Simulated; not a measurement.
# Ti_In in In2O3 (R-3c), charge +1

How does the lattice of In2O3 (R-3c) respond to Ti_In at charge +1, and which states lie at the filling edge? The model is a cell of 80 host atoms with 1 In taken out and 1 Ti put in.

Calculated with an electronic-structure code; plane-wave PAW DFT, r2SCAN; relaxation and single points of a defect supercell at fixed charge in a uniform background.

### Step 1. Set-up

The cell holds 80 atoms: 31 In, 1 Ti and 48 O. Its edges and angles: a = 11.607 Å, b = 11.607 Å, c = 11.607 Å, α = 56.7°, β = 56.7°, γ = 56.7°. It derives from In2O3 (space group R-3c). Nearest the centre at fractional (0.429, 0.429, 0.429): Ti2 at 0.00 Å, O50 at 2.13 Å, O28 at 2.13 Å, O19 at 2.13 Å, O27 at 2.26 Å, O16 at 2.26 Å, O45 at 2.26 Å, In1 at 3.12 Å. The cell carries charge +1.

As a file:

```xyz
80
Lattice="5.5087 3.1804 9.7090 -5.5087 3.1804 9.7090 0.0000 -6.3609 9.7090" Properties=species:S:1:pos:R:3 pbc="T T T"
In    0.0000    0.0000    9.3634
Ti    0.0000    0.0000   12.4819
In    0.0000    0.0000    5.2001
In    0.0000    0.0000    2.0816
O    -1.9374   -0.1753    6.0681
O     0.8169    1.7655    6.0681
O     1.1205   -1.5902    6.0681
O     1.9374    0.1753    8.4954
O    -1.1205    1.5902    8.4954
O    -0.8169   -1.7655    8.4954
In    0.0000   -3.1804   14.2179
In    0.0000   -3.1804   17.3364
In    0.0000   -3.1804   10.0546
In    0.0000   -3.1804    6.9361
O    -1.9374   -3.3557   10.9226
O     0.8169   -1.4149   10.9226
O     1.1205   -4.7707   10.9226
O     1.9374   -3.0052   13.3499
O    -1.1205   -1.5902   13.3499
O    -0.8169   -4.9460   13.3499
In   -2.7543    1.5902   14.2179
In   -2.7543    1.5902   17.3364
In   -2.7543    1.5902   10.0546
In   -2.7543    1.5902    6.9361
O    -4.6918    1.4149   10.9226
O    -1.9374    3.3557   10.9226
O    -1.6338    0.0000   10.9226
O    -0.8169    1.7655   13.3499
O    -3.8749    3.1804   13.3499
O    -3.5713   -0.1753   13.3499
In   -2.7543   -1.5902   19.0724
In   -2.7543   -1.5902   22.1909
In   -2.7543   -1.5902   14.9091
In   -2.7543   -1.5902   11.7906
O    -4.6918   -1.7655   15.7771
O    -1.9374    0.1753   15.7771
O    -1.6338   -3.1804   15.7771
O    -0.8169   -1.4149   18.2044
O    -3.8749    0.0000   18.2044
O    -3.5713   -3.3557   18.2044
In    2.7543    1.5902   14.2179
In    2.7543    1.5902   17.3364
In    2.7543    1.5902   10.0546
In    2.7543    1.5902    6.9361
O     0.8169    1.4149   10.9226
O     3.5713    3.3557   10.9226
O     3.8749    0.0000   10.9226
O     4.6918    1.7655   13.3499
O     1.6338    3.1804   13.3499
O     1.9374   -0.1753   13.3499
In    2.7543   -1.5902   19.0724
In    2.7543   -1.5902   22.1909
In    2.7543   -1.5902   14.9091
In    2.7543   -1.5902   11.7906
O     0.8169   -1.7655   15.7771
O     3.5713    0.1753   15.7771
O     3.8749   -3.1804   15.7771
O     4.6918   -1.4149   18.2044
O     1.6338    0.0000   18.2044
O     1.9374   -3.3557   18.2044
In    0.0000    3.1804   19.0724
In    0.0000    3.1804   22.1909
In    0.0000    3.1804   14.9091
In    0.0000    3.1804   11.7906
O    -1.9374    3.0052   15.7771
O     0.8169    4.9460   15.7771
O     1.1205    1.5902   15.7771
O     1.9374    3.3557   18.2044
O    -1.1205    4.7707   18.2044
O    -0.8169    1.4149   18.2044
In    0.0000    0.0000   23.9269
In    0.0000    0.0000   27.0454
In    0.0000    0.0000   19.7636
In    0.0000    0.0000   16.6451
O    -1.9374   -0.1753   20.6316
O     0.8169    1.7655   20.6316
O     1.1205   -1.5902   20.6316
O     1.9374    0.1753   23.0589
O    -1.1205    1.5902   23.0589
O    -0.8169   -1.7655   23.0589
```

The host's dielectric constants go in as inputs: (5.22, 5.22, 4.98) for the electrons alone, (12.14, 12.14, 15.15) with the ions, computed on the host (DFPT, PBEsol, on the r2SCAN cell), and a cell off the functional's own equilibrium shifts the ionic part.

The cell's shortest repeat is 11.0 Å.

### Step 2. Geometry, r2SCAN

Random displacements of about 0.05 Å break the site symmetry at the start, so that the relaxation can reach a distorted minimum if there is one. Forces are taken at one point at (¼, ¼, ¼). The cell holds 1 electron fewer than the neutral one, with a uniform background that keeps it neutral on the whole.

qp1.relax/input.yaml reads:

```yaml
crystal:
  lattice:
    - [2.75434774, 1.59022343, 4.85449674]
    - [-2.75434774, 1.59022343, 4.85449674]
    - [0.0, -3.1804468, 4.85449676]
  atoms:
    - { symbol: In, position: [0.64293421, 0.64293421, 0.64293421] }
    - { symbol: In, position: [0.85706579, 0.85706579, 0.85706579] }
    - { symbol: In, position: [0.35706579, 0.35706579, 0.35706579] }
    - { symbol: In, position: [0.14293421, 0.14293421, 0.14293421] }
    - { symbol: O, position: [0.04658888, 0.75, 0.45341112] }
    - { symbol: O, position: [0.75, 0.45341112, 0.04658888] }
    - { symbol: O, position: [0.45341112, 0.04658888, 0.75] }
    - { symbol: O, position: [0.95341112, 0.25, 0.54658888] }
    - { symbol: O, position: [0.54658888, 0.95341112, 0.25] }
    - { symbol: O, position: [0.25, 0.54658888, 0.95341112] }
  supercell: [2, 2, 2]
  defects: [{ substitution: { at: 1, symbol: Ti } }]
total_charge: 1
basis:
  ecutwfc: 500
  xc_grid: 2
hamiltonian:
  xc: r2scan
  pseudopotentials: { kind: paw, paw: { folder: soft_1 } }
kpoints:
  mp_grid: { grid: [1, 1, 1], shift: [0.25, 0.25, 0.25] }
scf:
  occupations: { method: fixed }
  max_iter: 80
output:
  forces: true
  charged_corrections:
    epsilon: [5.22, 5.22, 4.98]
    static_epsilon: [12.14, 12.14, 15.15]
relax:
  f_tol: 0.02
  max_steps: 80
  random_displacement: { amplitude: 0.05, seed: 4887 }
checkpoint:
  write: "../qp1.relax.run"
  compress: false
  write_wavefunctions: true
  write_every: 100000
```

The run is started by

```
$ dft run input.yaml --threads 4 --pin off --max-ram 15073MiB --backend cpu --events-out ev --progress --plain --runs-dir out
```

Numbers of over 12 decimals in the logs are rounded to 6 here.

The log of the run:

```text
[... repeated set-up lines and file paths are left out, and long positions are rounded to six places ...]
Engine: dft, aarch64-unknown-linux-gnu
Pseudopotentials: kind: paw
Pseudopotential: In, paw, valence charge 13, recommended cutoff 500 eV (meta_gga), soft_1/In.paw
Pseudopotential: Ti, paw, valence charge 12, recommended cutoff 500 eV (meta_gga), soft_1/Ti.paw
Pseudopotential: O, paw, valence charge 6, recommended cutoff 500 eV (meta_gga), soft_1/O.paw
Functional definition: r2SCAN
  parameter k0 = 0.174
  parameter k1 = 0.065
  parameter a1 = 4.9479
  exchange = r2scan_x(k0 = k0, k1 = k1, a1 = a1)
  correlation = r2scan_c
Crystal: 80 atoms, lattice volume = 1020.616 Å³
Basis set: ecut = 500 eV, 25859 PW (Γ), exchange–correlation on 180×180×180 points (8 copies of the dense FFT grid, shifted against one another)
Bands: 431, of which v1, the nominal top of the filled ones, is band 351 counted from 1 (350 counted from 0)
Symmetry: 1 space group operations
k-points: 1
Non-local potential: In, projectors of the file, l = 0: 2, l = 1: 2, l = 2: 2, l = 3: 1
Non-local potential: Ti, projectors of the file, l = 0: 3, l = 1: 2, l = 2: 3, l = 3: 1
Non-local potential: O, projectors of the file, l = 0: 2, l = 1: 2, l = 2: 1
PAW form: soft (Blöchl's): semilocal exchange-correlation on the pseudo side does not see the compensation charge
PAW frozen core: In, regenerated for the run's functional (the file was generated under x = pbe(κ = 0.804, μ = 0.219515), c = pbe(β = 0.066725))
PAW frozen core: Ti, regenerated for the run's functional (the file was generated under x = pbe(κ = 0.804, μ = 0.219515), c = pbe(β = 0.066725))
PAW frozen core: O, regenerated for the run's functional (the file was generated under x = pbe(κ = 0.804, μ = 0.219515), c = pbe(β = 0.066725))
PAW one-centre angular grid: In, 590 points (default); XC on 160 Gauss nodes
PAW one-centre angular grid: Ti, 590 points (default); XC on 160 Gauss nodes
PAW one-centre angular grid: O, 302 points (default); XC on 160 Gauss nodes
Initial density: superposition of atomic densities (chi_scale 0.1, normalization cell, long waves kept (reshape's long-wave potential 0.07 eV rms))
Initial wavefunctions: pseudopotential atomic-orbital guess
Functional: x = r2scan, c = r2scan; τ floored in thin density (d = 2e-4 eV/Å³)
SCF iter   1: F=—  HF=-203804.357677 eV  |F-HF|=—  |Δ(HF+E_count)|=         —  Δρ=7.61e-2  dr2=4.52e1  dr2_τ=3.94e0  ethr=3.10e-3  ⟨swp⟩=4.0  Hψ=1234  notcnv=0  defer=76
preconditioner: auto → Resta (q_TF=auto, 2.563 Å⁻¹)  ε∞=4.1  [insulator: Δε(μ)=2.292 eV  Ē_g=17.400 eV  n_scr=294 (ndim 8)  ℏωp=30.6 eV  f_vac=0.000  ε∞_Penn≈4.1]
SCF iter   2: F=—  HF=-203798.365910 eV  |F-HF|=—  |Δ(HF+E_count)|=    5.99e0  Δρ=3.98e-2  dr2=1.11e1  dr2_τ=6.50e-1  ethr=3.10e-3  ⟨swp⟩=3.0  Hψ=828  notcnv=0  defer=76
SCF iter   3: F=—  HF=-203798.880308 eV  |F-HF|=—  |Δ(HF+E_count)|=   5.14e-1  Δρ=2.30e-2  dr2=7.48e0  dr2_τ=4.95e-1  ethr=1.58e-3  ⟨swp⟩=3.0  Hψ=1187  notcnv=0  defer=76
SCF iter   4: F=—  HF=-203797.538913 eV  |F-HF|=—  |Δ(HF+E_count)|=    1.34e0  Δρ=5.03e-3  dr2=2.42e-1  dr2_τ=2.48e-2  ethr=1.07e-3  ⟨swp⟩=4.0  Hψ=717  notcnv=0  defer=77
SCF iter   5: F=—  HF=-203797.592487 eV  |F-HF|=—  |Δ(HF+E_count)|=   5.36e-2  Δρ=2.66e-3  dr2=6.66e-2  dr2_τ=6.94e-3  ethr=3.45e-5  ⟨swp⟩=3.0  Hψ=712  notcnv=0  defer=78
SCF iter   6: F=—  HF=-203797.595520 eV  |F-HF|=—  |Δ(HF+E_count)|=   3.03e-3  Δρ=9.23e-4  dr2=9.02e-3  dr2_τ=5.61e-4  ethr=9.49e-6  ⟨swp⟩=3.0  Hψ=712  notcnv=0  defer=78
SCF iter   7: F=—  HF=-203797.598509 eV  |F-HF|=—  |Δ(HF+E_count)|=   2.99e-3  Δρ=6.85e-4  dr2=5.70e-3  dr2_τ=3.94e-4  ethr=1.29e-6  ⟨swp⟩=2.0  Hψ=787  notcnv=0  defer=76
SCF iter   8: F=—  HF=-203797.597761 eV  |F-HF|=—  |Δ(HF+E_count)|=   7.48e-4  Δρ=2.37e-4  dr2=7.13e-4  dr2_τ=3.30e-5  ethr=8.13e-7  ⟨swp⟩=2.0  Hψ=705  notcnv=0  defer=78
SCF iter   9: F=—  HF=-203797.597700 eV  |F-HF|=—  |Δ(HF+E_count)|=   6.10e-5  Δρ=6.67e-5  dr2=6.63e-5  dr2_τ=3.90e-6  ethr=1.02e-7  ⟨swp⟩=2.0  Hψ=709  notcnv=0  defer=78
SCF iter  10: F=-203797.597690 eV  HF=-203797.597696 eV  |F-HF|=5.67e-6  |Δ(HF+E_count)|=   3.55e-6  Δρ=3.01e-5  dr2=8.42e-6  dr2_τ=8.31e-7  ethr=1.42e-9  ⟨swp⟩=2.0  Hψ=1283  notcnv=0
SCF 1 converged in 10 iterations: F = -203797.597690 eV  dr2 = 8.42e-6
  greatest PAW one-centre occupation: 1.000 electrons in one spin orbital (limit 2), on the Ti atom at site 1 (counted from 0), in its partial waves of l = 0
relax step   1: F+E_penalty+E_count = -203797.59769048 eV  Δ(F+E_penalty+E_count) = +0.000e0 eV  max|allowed force component| = 2.623e0 eV/Å  Δτ_max = 0.0000 Å  (10 SCF iters, dr2 threshold 1.00e-5 eV, accepted)
[... the SCF cycles and remarks between the steps are left out from here to the last step ...]
relax step   2: F+E_penalty+E_count = -203799.86857806 eV  Δ(F+E_penalty+E_count) = -2.271e0 eV  max|allowed force component| = 5.122e-1 eV/Å  Δτ_max = 0.1979 Å  (7 SCF iters, dr2 threshold 1.00e-4 eV, accepted)
relax step   3: F+E_penalty+E_count = -203800.22431052 eV  Δ(F+E_penalty+E_count) = -3.557e-1 eV  max|allowed force component| = 4.507e-1 eV/Å  Δτ_max = 0.0693 Å  (7 SCF iters, dr2 threshold 1.64e-5 eV, accepted)
relax step   4: F+E_penalty+E_count = -203800.24005309 eV  Δ(F+E_penalty+E_count) = -1.574e-2 eV  max|allowed force component| = 1.317e-1 eV/Å  Δτ_max = 0.0326 Å  (6 SCF iters, dr2 threshold 1.27e-5 eV, accepted)
relax step   5: F+E_penalty+E_count = -203800.24201355 eV  Δ(F+E_penalty+E_count) = -1.960e-3 eV  max|allowed force component| = 4.990e-2 eV/Å  Δτ_max = 0.0114 Å  (6 SCF iters, dr2 threshold 1.48e-6 eV, accepted)
SCF iter   1: F=—  HF=-203800.240412 eV  |F-HF|=—  |Δ(HF+E_count)|=         —  Δρ=2.35e-4  dr2=3.84e-4  dr2_τ=1.64e-3  ethr=5.39e-7  ⟨swp⟩=4.0  Hψ=963  notcnv=0  defer=78
SCF iter   2: F=—  HF=-203800.240764 eV  |F-HF|=—  |Δ(HF+E_count)|=   3.51e-4  Δρ=9.96e-5  dr2=6.01e-5  dr2_τ=5.77e-6  ethr=5.47e-8  ⟨swp⟩=2.0  Hψ=815  notcnv=0  defer=75
SCF iter   3: F=—  HF=-203800.242334 eV  |F-HF|=—  |Δ(HF+E_count)|=   1.57e-3  Δρ=3.61e-5  dr2=1.54e-5  dr2_τ=1.71e-6  ethr=8.56e-9  ⟨swp⟩=2.0  Hψ=696  notcnv=0  defer=75
SCF iter   4: F=—  HF=-203800.242335 eV  |F-HF|=—  |Δ(HF+E_count)|=   1.16e-6  Δρ=1.70e-5  dr2=3.69e-6  dr2_τ=2.58e-7  ethr=2.19e-9  ⟨swp⟩=2.0  Hψ=707  notcnv=0  defer=75
SCF iter   5: F=—  HF=-203800.242336 eV  |F-HF|=—  |Δ(HF+E_count)|=   5.80e-7  Δρ=1.37e-5  dr2=1.86e-6  dr2_τ=1.48e-7  ethr=5.25e-10  ⟨swp⟩=2.0  Hψ=707  notcnv=0  defer=75
SCF iter   6: F=—  HF=-203800.242335 eV  |F-HF|=—  |Δ(HF+E_count)|=   2.61e-7  Δρ=3.38e-6  dr2=1.45e-7  dr2_τ=5.05e-9  ethr=2.65e-10  ⟨swp⟩=2.0  Hψ=706  notcnv=0  defer=75
SCF iter   7: F=-203800.242335 eV  HF=-203800.242335 eV  |F-HF|=2.12e-9  |Δ(HF+E_count)|=   3.96e-9  Δρ=1.19e-6  dr2=1.22e-8  dr2_τ=1.17e-9  ethr=1.42e-11  ⟨swp⟩=4.0  Hψ=1135  notcnv=0
SCF 6 converged in 7 iterations: F = -203800.242335 eV  dr2 = 1.22e-8
relax step   6: F+E_penalty+E_count = -203800.24233536 eV  Δ(F+E_penalty+E_count) = -3.218e-4 eV  max|allowed force component| = 3.741e-3 eV/Å  Δτ_max = 0.0036 Å  (7 SCF iters, accepted)
NSCF: frozen V_eff on 1 k-points
the band table was solved once a step of the walk had ended and its energy, with any forces and stress, was formed, with the checks that follow a solve (1693 applications of the Hamiltonian). They found nothing against the state; [...]
iter 1 solved again at ethr=1.73e-12 eV; its pass at ethr=3.10e-3 eV (dr2=1.22e-8 eV) is discarded
SCF iter   1: F=—  HF=-203800.242335 eV  |F-HF|=—  |Δ(HF+E_count)|=         —  Δρ=1.19e-6  dr2=1.22e-8  dr2_τ=1.17e-9  ethr=1.73e-12  ⟨swp⟩=2.0  Hψ=1546  notcnv=0
SCF iter   2: F=-203800.242335 eV  HF=-203800.242335 eV  |F-HF|=3.49e-10  |Δ(HF+E_count)|=   1.16e-9  Δρ=5.41e-7  dr2=3.26e-9  dr2_τ=2.66e-10  ethr=1.73e-12  ⟨swp⟩=3.0  Hψ=791  notcnv=0
SCF 7 converged in 2 iterations: F = -203800.242335 eV  dr2 = 3.26e-9
NSCF: frozen V_eff on 1 k-points
the band table was solved once a step of the walk had ended and its energy, with any forces and stress, was formed, with the checks that follow a solve (1194 applications of the Hamiltonian). They found nothing against the state; [...]
SCF converged after 2 iterations
Free energy (F): -203800.242335 eV
Harris-Foulkes:  -203800.242335 eV  (|F-HF|=3.49e-10)
Internal energy: -203800.242335 eV  (E = F + TS)
E sigma→0 (E₀):  -203800.242335 eV
Fermi energy:    8.400635 eV
--- Per-component energies (eV) ---
  E_band       = -475.096035
  E_kinetic    = 15237.902729
  E_local      = -45247.095312  (includes V_loc(G=0)·N_el)
  E_nonlocal   = 12781.318691
  E_hartree    = 17799.417872
  E_xc         = -7532.679190
  E_vxc        = -7899.054978  (∫ρ·V_xc dr)
  E_paw        = -140422.143877  (= ΣΔE_a)
  E_vpaw       = -11456.416042  (= ΣTr[D̂ρ^β])
  E_aug_tail   = 0.009797  (compensation charges beyond the density's cutoff)
  E_vtau       = 509.403129  (kinetic-family band-sum trace: ∫τ·v_τ [+ j·A + Jᵃ·Aᵃ] dr)
  E_ewald      = -56445.118454
  E_core_change = 28.145407  (= ΣΔE_core)
  E_smearing   = -0.000000  (= −TS)
  E_closure    = -0.000000  (closes the sum)
  E_deformation_potential = 17.656343  (in the stress; not in F)
  Σ components = -203800.242335   (vs F -203800.242335, Δ=0.00e0)
--- Forces (eV/Å), atoms counted from 1 ---
  atom   1  In     0.00006883    -0.00008824    -0.00113819
  atom   2  Ti     0.00005097     0.00057998    -0.00047173
  [... 13 atoms left out ...]
  atom  16  O     -0.00012984     0.00107152     0.00012024
  [... 2 atoms left out ...]
  atom  19  O      0.00034643    -0.00026517    -0.00196375
  [... 7 atoms left out ...]
  atom  27  O      0.00123736    -0.00066464     0.00024596
  atom  28  O     -0.00005331    -0.00050819    -0.00199470
  [... 5 atoms left out ...]
  atom  34  In     0.00056799     0.00001182    -0.00227598
  [... 10 atoms left out ...]
  atom  45  O     -0.00091961    -0.00060855     0.00020602
  [... 4 atoms left out ...]
  atom  50  O     -0.00023922     0.00030805    -0.00196547
  [... 13 atoms left out ...]
  atom  64  In     0.00009487    -0.00045191    -0.00248280
  [... 16 atoms left out ...]
  max |Σ_I F_I| component: 9.35e-4 eV/Å
--- Charged-cell corrections in eV (Makov–Payne, q = +1.000 e, ε = [12.140, 12.140, 15.150]) ---
  F (periodic)     = -203800.242335  (uncorrected; the corrections below are reported, never added to it)
  E_corr1          = +0.158000  (monopole, q²α_M/2ε̄L, of the cell on which ε is isotropic)
  F Makov-Payne    = -203800.084336  (F + E_corr1; no measured alignment; for a localised charge, not one spread in a band: unchecked)
  no potential alignment in this run, which stands beside a crystal: run the host's input off dft write-host-input, and read the two finished runs by dft place-levels (neither reads a slab, a wire or a sheet, whose cell leaves a vacuum)
--- Band table (eV) ---
  k-point 0: bands = ["-50.1287", "-25.3143", "-25.3143", "-25.2972", [... 423 left out ...] "19.3539", "19.3701", "19.4649", "19.5289"]
--- Relaxed structure (6 steps of the walk, 6 accepted, 0 SCFs on fresh bases) ---
  F+E_penalty+E_count = -203800.24233536 eV   max|allowed force component| = 3.741e-3 eV/Å
  atoms:
    - { symbol: In, position: [0.320501, 0.321393, 0.321560] }
    - { symbol: Ti, position: [0.427102, 0.427989, 0.428174] }
    [... 13 atoms left out ...]
    - { symbol: O, position: [0.373756, 0.236131, 0.521189] }
    [... 2 atoms left out ...]
    - { symbol: O, position: [0.293983, 0.469509, 0.604673] }
    [... 7 atoms left out ...]
    - { symbol: O, position: [0.235237, 0.521020, 0.374814] }
    - { symbol: O, position: [0.468618, 0.604500, 0.295043] }
    [... 5 atoms left out ...]
    - { symbol: In, position: [0.072102, 0.572302, 0.568585] }
    [... 10 atoms left out ...]
    - { symbol: O, position: [0.520125, 0.374644, 0.236300] }
    [... 4 atoms left out ...]
    - { symbol: O, position: [0.603613, 0.294873, 0.469680] }
    [... 13 atoms left out ...]
    - { symbol: In, position: [0.571408, 0.568417, 0.073170] }
    [... 16 atoms left out ...]
```

Run time: 4 min. Hardware: 4 threads of Arm Neoverse V2, shared host; peak memory 3.8 GiB.

Relaxation path:

```
step  energy less that of the first step (eV)  largest force component (eV/Å)
   1                                   0.0000                          2.6232
   2                                  -2.2709                          0.5122
   3                                  -2.6266                          0.4507
   4                                  -2.6424                          0.1317
   5                                  -2.6443                          0.0499
   6                                  -2.6446                          0.0037
```

The atoms that moved most (Å, from the sites as typed, ahead of the random displacement, the mean shift of all atoms taken out):

```
atom      dx      dy      dz  length
 O19   0.159   0.176  -0.067   0.246
 O28   0.073  -0.225  -0.067   0.246
 O50  -0.232   0.049  -0.067   0.246
 O16  -0.054   0.043   0.058   0.090
 O45  -0.011  -0.068   0.058   0.090
 O27   0.064   0.025   0.058   0.090
 O37   0.009   0.028  -0.038   0.048
 O65   0.020  -0.022  -0.038   0.048
```

The largest force component ends at 0.0037 eV/Å, within the tolerance of 0.02 eV/Å. The energy fell by 2.64 eV, counted from the randomly displaced start.

Neighbours of Ti2 at the end:

```
atom  distance (Å)
 O19         1.899
 O50         1.899
 O28         1.899
 O16         2.156
 O45         2.156
 O27         2.156
 In1         3.105
In54         3.236
In34         3.236
In64         3.237
```

[end of part 1 of 2]

[Logs are printed without paths, hosts, clocks, repeated set-up lines and the standing remarks that a program may print on its own settings, such as how far it seeks lower states.]

[Hosts, paths, dates, database ids (printed as entryN), source tags and the programs' standing remarks are cut or masked in the printed files.]

[A defect's name tells the site on which it was built; relaxed atoms can leave that site.]

[For some hosts the program warned that the k-mesh of the response run may be too coarse for force constants and the static dielectric constant; such warnings are not shown here.]
